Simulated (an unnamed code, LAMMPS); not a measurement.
# Molecular dynamics of aqueous Li+ and Br-, 4.3 mol of salt per kg of water at 280 K (202 atoms)

Aim: follow aqueous Li+ and Br-, 4.3 mol of salt per kg of water at 280 K (202 atoms) for a short time with forces from DFT, then look at structure and electrons in the last frame.

Method: Kohn-Sham DFT, PBE+D4, PAW (set soft_2), plane waves, in the unnamed code.

## Step 1: Starting point

The cell holds 202 atoms: 64 O, 128 H, 5 Li and 5 Br. Cell: a = 12.847 Å, b = 12.847 Å, c = 12.847 Å, α = 90.0°, β = 90.0°, γ = 90.0°. 64 H2O, 5 Li+, 5 Br- placed at random, at 1.24 g/cm³; overlaps pushed apart, then 10 ps at 420 K with Joung-Cheatham ions (J. Phys. Chem. B 112, 9020 (2008)); SPC/E water (Berendsen, Grigera and Straatsma, J. Phys. Chem. 91, 6269 (1987)). Snapshot after 20 ps at 280 K and fixed volume.

Before any run, some limits are plain. The network of contacts between molecules at the start is that of the classical potential that made the cell. The density was typed from a rule of thumb and may lie off the real one at this temperature. Only the Γ point is sampled, in a cell whose shortest periodic width is 13 Å.

## Step 2: The classical run that made the cell

A classical potential makes the cell.

This step: classical MD, Joung-Cheatham ions (J. Phys. Chem. B 112, 9020 (2008)); SPC/E water (Berendsen, Grigera and Straatsma, J. Phys. Chem. 91, 6269 (1987)) (LAMMPS 22 Jul 2025 - Update 4).

Input file in.lmp:

```
# aqueous Li+ and Br-, 4.3 mol of salt per kg of water
units real
atom_style full
boundary p p p
bond_style harmonic
angle_style harmonic
dihedral_style opls
improper_style harmonic
special_bonds lj 0 0 0.5 coul 0 0 0.75
read_data data.lmp
neigh_modify delay 0 every 1 check yes one 4000
comm_modify cutoff 12.0
timestep 0.5
thermo_style custom step time temp pe press density
thermo_modify norm yes
# push overlapping molecules apart
pair_style soft 2.6
pair_coeff * * 0.0
variable a equal ramp(1,60)
fix ad all adapt 1 pair soft a * * v_a
velocity all create 420 89318 mom yes dist gaussian
fix lim all nve/limit 0.03
fix lan all langevin 420 420 50 89319 zero yes
thermo 1000
run 3000 post no
unfix ad
pair_style lj/cut/coul/long 9.0
pair_modify mix arithmetic tail yes
pair_coeff 1 1 0.1553 3.1660   # O
pair_coeff 2 2 0.0000 1.0000   # H
pair_coeff 3 3 0.3367 1.4094   # Li
pair_coeff 4 4 0.0270 4.9017   # Br
kspace_style pppm 1.0e-4
thermo 100
# [... 17 lines left out ...]
compute msd all msd com yes
thermo 5000
fix md all nvt temp 280 280 100
run 20000 post no
print "== T280: mean square displacement over the hold $(c_msd[4]:%.2f) A^2"
unfix md
uncompute msd
write_dump all custom T280.dump id type xs ys zs modify sort id
```

The run is started by

```console
lmp -in in.lmp -log none -nocite
```

Numbers of over 12 decimals in the logs are rounded to 6 here.

Output:

```text
LAMMPS (22 Jul 2025 - Update 4)
Reading data file ...
  orthogonal box = (0 0 0) to (12.84699 12.84699 12.84699)
  202 atoms
  orthogonal box = (0 0 0) to (12.84699 12.84699 12.84699)
  128 bonds
  64 angles
   Step          Time           Temp          PotEng         Press         Density
         0   0              420            0.16288709     8716.8751      1.2429999
      1000   500            405.46174      0.8392105      21152.672      1.2429999
      2000   1000           403.04265      0.80275335     27749.897      1.2429999
      3000   1500           395.96417      0.74360637     44955.035      1.2429999
PPPM initialization ...
  G vector (1/distance) = 0.30066318
  grid = 8 8 8
  estimated relative force accuracy = 7.5159105e-05
   Step          Time           Temp          PotEng         Press         Density
      3000   1500           395.96417      3.1910878      113058.25      1.2429999
      3100   1550           395.96417     -8.9145778      364.58127      1.2429999
      3200   1600           395.96417     -9.2737881      92.057242      1.2429999
      3257   1628.5         395.96417     -9.3318367     -111.00495      1.2429999
Minimization stats:
  Stopping criterion = energy tolerance
  Energy initial, next-to-last, final =
      3.19108780013359  -9.33177703626255  -9.33183674056334
  Force two-norm initial, final = 1244.0513 8.3541636
  Iterations, force evaluations = 257 495
   Step          Time           Temp          PotEng         Press         Density
         0   0              420           -9.3318367      199.46397      1.2429999
      1000   500            394.59843     -7.9382254      5771.766       1.2429999
      2000   1000           419.65177     -7.9919348      5604.2366      1.2429999
   Step          Time           Temp          PotEng         Press         Density
      2000   1000           615.69348     -8.3969999      17022.837      1.2429999
[... 5 lines left out ...]
   Step          Time           Temp          PotEng         Press         Density
[... 4 lines left out ...]
   Step          Time           Temp          PotEng         Press         Density
[... 2 lines left out ...]
     25000   24000          291.88478     -8.7576052     -502.20754      1.2429999
     30000   29000          285.08767     -8.7541558      2837.6729      1.2429999
     35000   34000          271.94602     -8.7595692     -1261.4557      1.2429999
     37000   36000          296.09958     -8.8975209      1107.8251      1.2429999
== T280: mean square displacement over the hold 7.57 A^2
```

The input also reads data.lmp (atoms, bonds and types; not printed here).

## Step 3: Single point at the start

A single point comes first, to see the forces before anything moves.

Input file input.yaml:

```yaml
crystal:
  lattice:
    - [12.84699, 0.0, 0.0]
    - [0.0, 12.84699, 0.0]
    - [0.0, 0.0, 12.84699]
  atoms:
    - { symbol: O, position: [0.81435, 0.52606, 0.82612] }
    - { symbol: H, position: [0.76649, 0.4661, 0.81299] }
    - { symbol: H, position: [0.78214, 0.59144, 0.79877] }
    - { symbol: O, position: [0.89026, 0.10217, 0.76106] }
    - { symbol: H, position: [0.95091, 0.10382, 0.80982] }
    - { symbol: H, position: [0.83544, 0.15139, 0.78617] }
    - { symbol: O, position: [0.10293, 0.89331, 0.34782] }
    - { symbol: H, position: [0.11551, 0.90472, 0.42379] }
    - { symbol: H, position: [0.14943, 0.83644, 0.32208] }
    - { symbol: O, position: [0.04487, 0.70275, 0.15761] }
    - { symbol: H, position: [0.11564, 0.7152, 0.18754] }
    - { symbol: H, position: [0.00129, 0.66412, 0.20926] }
    - { symbol: O, position: [0.48728, 0.65162, 0.6163] }
    - { symbol: H, position: [0.43394, 0.69823, 0.64858] }
    - { symbol: H, position: [0.50133, 0.59153, 0.66374] }
    - { symbol: O, position: [0.15492, 0.32937, 0.01962] }
    - { symbol: H, position: [0.12805, 0.25957, 0.04119] }
    - { symbol: H, position: [0.16164, 0.37508, 0.08227] }
    - { symbol: O, position: [0.08342, 0.59676, 0.43307] }
    - { symbol: H, position: [0.01886, 0.57209, 0.39726] }
    - { symbol: H, position: [0.13121, 0.62925, 0.38092] }
    - { symbol: O, position: [0.15183, 0.22702, 0.72563] }
    - { symbol: H, position: [0.14915, 0.20268, 0.65174] }
    - { symbol: H, position: [0.1293, 0.16934, 0.77279] }
    - { symbol: O, position: [0.57494, 0.37013, 0.44633] }
    - { symbol: H, position: [0.61364, 0.42668, 0.48326] }
    - { symbol: H, position: [0.5018, 0.39319, 0.43298] }
    - { symbol: O, position: [0.73946, 0.5158, 0.51002] }
    - { symbol: H, position: [0.76394, 0.4636, 0.5623] }
    - { symbol: H, position: [0.7935, 0.5244, 0.45466] }
    - { symbol: O, position: [0.15336, 0.92103, 0.54971] }
    - { symbol: H, position: [0.09783, 0.92575, 0.60405] }
    [... 164 atom lines left out ...]
    - { symbol: Li, position: [0.70344, 0.84577, 0.4568] }
    - { symbol: Br, position: [0.36574, 0.85144, 0.68465] }
    - { symbol: Br, position: [0.26924, 0.70593, 0.27694] }
    - { symbol: Br, position: [0.3195, 0.39181, 0.37182] }
    - { symbol: Br, position: [0.69029, 0.29778, 0.81351] }
    - { symbol: Br, position: [0.87222, 0.57371, 0.29063] }
kpoints:
  mp_grid: { grid: [1, 1, 1] }
hamiltonian:
  xc: pbe
  dispersion: d4
scf:
  occupations: { method: fixed }
output:
  forces: true
```

The run is started by

```console
dft run input.yaml --threads 4 --pin off --max-ram 8192MiB --backend cpu --events-out ev --progress --plain --runs-dir out
```

Output:

```text
Engine: dft, aarch64-unknown-linux-gnu
Pseudopotentials: kind: paw
Pseudopotential: O, paw, valence charge 6, recommended cutoff 420 eV (normal), O.paw
Pseudopotential: H, paw, valence charge 1, recommended cutoff 420 eV (normal), H.paw
Pseudopotential: Li, paw, valence charge 3, recommended cutoff 420 eV (normal), Li.paw
Pseudopotential: Br, paw, valence charge 7, recommended cutoff 420 eV (normal), Br.paw
[... 5 lines on functional and potentials left out ...]
Crystal: 202 atoms, lattice volume = 2120.333 Å³
Basis set: ecut = 420 eV, 41395 PW (Γ), exchange–correlation on 180×180×180 points (8 copies of the dense FFT grid, shifted against one another)
Bands: 483, of which v1, the nominal top of the filled ones, is band 281 counted from 1 (280 counted from 0)
Symmetry: 1 space group operations
Space group: P1 (ITA 1), of the structure as read, at distance tolerance 1.3e-4 Å
k-points: 1
[... 9 lines on functional and potentials left out ...]
Initial density: superposition of atomic densities (neutral atoms: chi_scale 0, normalization atom), corrected by the library's trained network
Initial wavefunctions: pseudopotential atomic-orbital guess
Functional: x = pbe(κ = 0.804, μ = 0.219515), c = pbe(β = 0.066725)
SCF iter   1: F=—  HF=-53338.019489 eV  |F-HF|=—  |Δ(HF+E_count)|=         —  Δρ=3.09e-3  dr2=2.80e-1  ethr=1.77e-3  ⟨swp⟩=5.0  Hψ=1549  notcnv=0  defer=199
preconditioner: auto → Resta (q_TF=auto, 2.187 Å⁻¹)  ε∞=2.2  [insulator: Δε(μ)=4.001 eV  Ē_g=17.514 eV  n_scr=364 (ndim 8)  ℏωp=18.9 eV  f_vac=0.246  ε∞_Penn≈2.2]
SCF iter   2: F=—  HF=-53337.880793 eV  |F-HF|=—  |Δ(HF+E_count)|=   1.39e-1  Δρ=1.57e-3  dr2=5.89e-2  ethr=4.98e-5  ⟨swp⟩=2.0  Hψ=700  notcnv=0  defer=200
SCF iter   3: F=—  HF=-53337.841083 eV  |F-HF|=—  |Δ(HF+E_count)|=   3.97e-2  Δρ=6.30e-4  dr2=1.55e-2  ethr=1.05e-5  ⟨swp⟩=3.0  Hψ=566  notcnv=0  defer=84
automatic band count: iteration 3 solves 367 bands in place of 483: the levels show a gap, and the empty bands left out lie too high to hold charge; the band table lists the bands solved (type scf.n_extra_bands for more)
SCF iter   4: F=—  HF=-53337.835439 eV  |F-HF|=—  |Δ(HF+E_count)|=   5.64e-3  Δρ=1.95e-4  dr2=8.88e-4  ethr=2.75e-6  ⟨swp⟩=3.0  Hψ=515  notcnv=0  defer=84
SCF iter   5: F=—  HF=-53337.835514 eV  |F-HF|=—  |Δ(HF+E_count)|=   7.51e-5  Δρ=9.87e-5  dr2=1.63e-4  ethr=1.58e-7  ⟨swp⟩=2.0  Hψ=646  notcnv=0  defer=84
SCF iter   6: F=—  HF=-53337.835497 eV  |F-HF|=—  |Δ(HF+E_count)|=   1.72e-5  Δρ=3.47e-5  dr2=1.83e-5  ethr=2.89e-8  ⟨swp⟩=2.0  Hψ=563  notcnv=0  defer=80
SCF iter   7: F=—  HF=-53337.835814 eV  |F-HF|=—  |Δ(HF+E_count)|=   3.17e-4  Δρ=7.06e-6  dr2=9.15e-7  ethr=3.26e-9  ⟨swp⟩=2.0  Hψ=568  notcnv=0  defer=79
SCF iter   8: F=—  HF=-53337.835815 eV  |F-HF|=—  |Δ(HF+E_count)|=   1.02e-6  Δρ=3.93e-6  dr2=2.51e-7  ethr=1.63e-10  ⟨swp⟩=2.0  Hψ=559  notcnv=0  defer=79
SCF iter   9: F=-53337.835815 eV  HF=-53337.835815 eV  |F-HF|=4.13e-9  |Δ(HF+E_count)|=   6.96e-9  Δρ=9.41e-7  dr2=1.54e-8  ethr=1.78e-11  ⟨swp⟩=4.0  Hψ=1129  notcnv=0
SCF 1 converged in 9 iterations: F = -53337.835815 eV  dr2 = 1.54e-8
  greatest PAW one-centre occupation: 1.000 electrons in one spin orbital (limit 2), on the Li atom at site 196 (counted from 0), in its partial waves of l = 0
SCF converged after 9 iterations
Free energy (F): -53337.835815 eV
Harris-Foulkes:  -53337.835815 eV  (|F-HF|=4.13e-9)
Internal energy: -53337.835815 eV  (E = F + TS)
E sigma→0 (E₀):  -53337.835815 eV
Fermi energy:    -1.408043 eV
--- Per-component energies (eV) ---
  E_band       = -5430.722069
  E_kinetic    = 13706.994888
  E_local      = -42192.118375  (includes V_loc(G=0)·N_el)
  E_nonlocal   = 3480.011957
  E_hartree    = 15061.013927
  E_xc         = -7188.983348
  E_vxc        = -8015.645776  (∫ρ·V_xc dr)
  E_paw        = -21558.325525  (= ΣΔE_a)
  E_vpaw       = -2531.999517  (= ΣTr[D̂ρ^β])
  E_aug_tail   = 0.011840  (compensation charges beyond the density's cutoff)
  E_ewald      = -14639.507843
  E_disp       = -6.933336  (pairwise vdW)
  E_smearing   = -0.000000  (= −TS)
  E_closure    = -0.000000  (closes the sum)
  Σ components = -53337.835815   (vs F -53337.835815, Δ=0.00e0)
--- Forces (eV/Å), atoms counted from 1 ---
  atom   1  O     -0.63217033    -0.55263093    -0.32684893
  atom   2  H      0.53250732     0.91213138     0.31225035
  atom   3  H     -0.05662501    -0.62630680     0.36762375
  atom   4  O      0.01188155     0.75858894     0.26757835
  atom   5  H     -0.52820890     0.16013439    -0.17231388
  atom   6  H      0.80176405    -0.61913978    -0.01429751
  atom   7  O      0.16412274    -0.38364120     0.07899280
  atom   8  H      0.24338591    -0.56497760    -0.25294776
  atom   9  H     -0.29517373     0.42142981     0.54649603
  atom  10  O      0.38641285    -0.37521161     0.30886354
  atom  11  H     -0.65790250    -0.44208049    -0.05437296
  atom  12  H      0.50505687     0.36072630    -0.31623098
  atom  13  O     -0.63941016     0.16689523     0.51919731
  atom  14  H      0.76160367    -0.62755630    -0.31228804
[...]
atom 201  Br     0.56305232     0.14127335    -0.21322703
  atom 202  Br    -0.10666179     0.17054971     0.36653895
  max |Σ_I F_I| component: 3.53e-5 eV/Å
```

Run time: 30 s. Hardware: 4 threads of Arm Neoverse V1, shared host; peak memory 2.7 GiB; 1.8 min of CPU time.

Read from the output:

```
free energy            : -53337.8358 eV
free energy per atom   : -264.0487 eV/atom
SCF cycles             : 9
r.m.s. force component : 0.5066 eV/Å
longest force          : 1.62 eV/Å
Fermi energy           : -1.408 eV
```

The r.m.s. force component of 0.51 eV/Å sets the starting point.

Neighbours are counted within 1.21 Å (H-O), 2.33 Å (O-Li), 2.98 Å (Br-Li).

Length of the force by element and coordination:

```
element  coordination  atoms  mean length of the force (eV/Å)  spread   least   most
     Br           all      5                            0.513   0.137   0.290  0.633
     Br             0      3                            0.548  0.0921   0.418  0.618
     Br             1      2                            0.461   0.172   0.290  0.633
      H           all    128                            0.936   0.281  0.0615   1.61
     Li           all      5                            0.408   0.117   0.231  0.597
      O           all     64                            0.630   0.295   0.113   1.62
      O             2     46                            0.619   0.286   0.113   1.51
      O             3     18                            0.658   0.315   0.207   1.62
```

[end of part 1 of 3]

[Logs are printed without paths, hosts, clocks, repeated set-up lines and the standing remarks that a program may print on its own settings, such as how far it seeks lower states.]

[Hosts, paths, dates, database ids (printed as entryN), source tags and the programs' standing remarks are cut or masked in the printed files.]
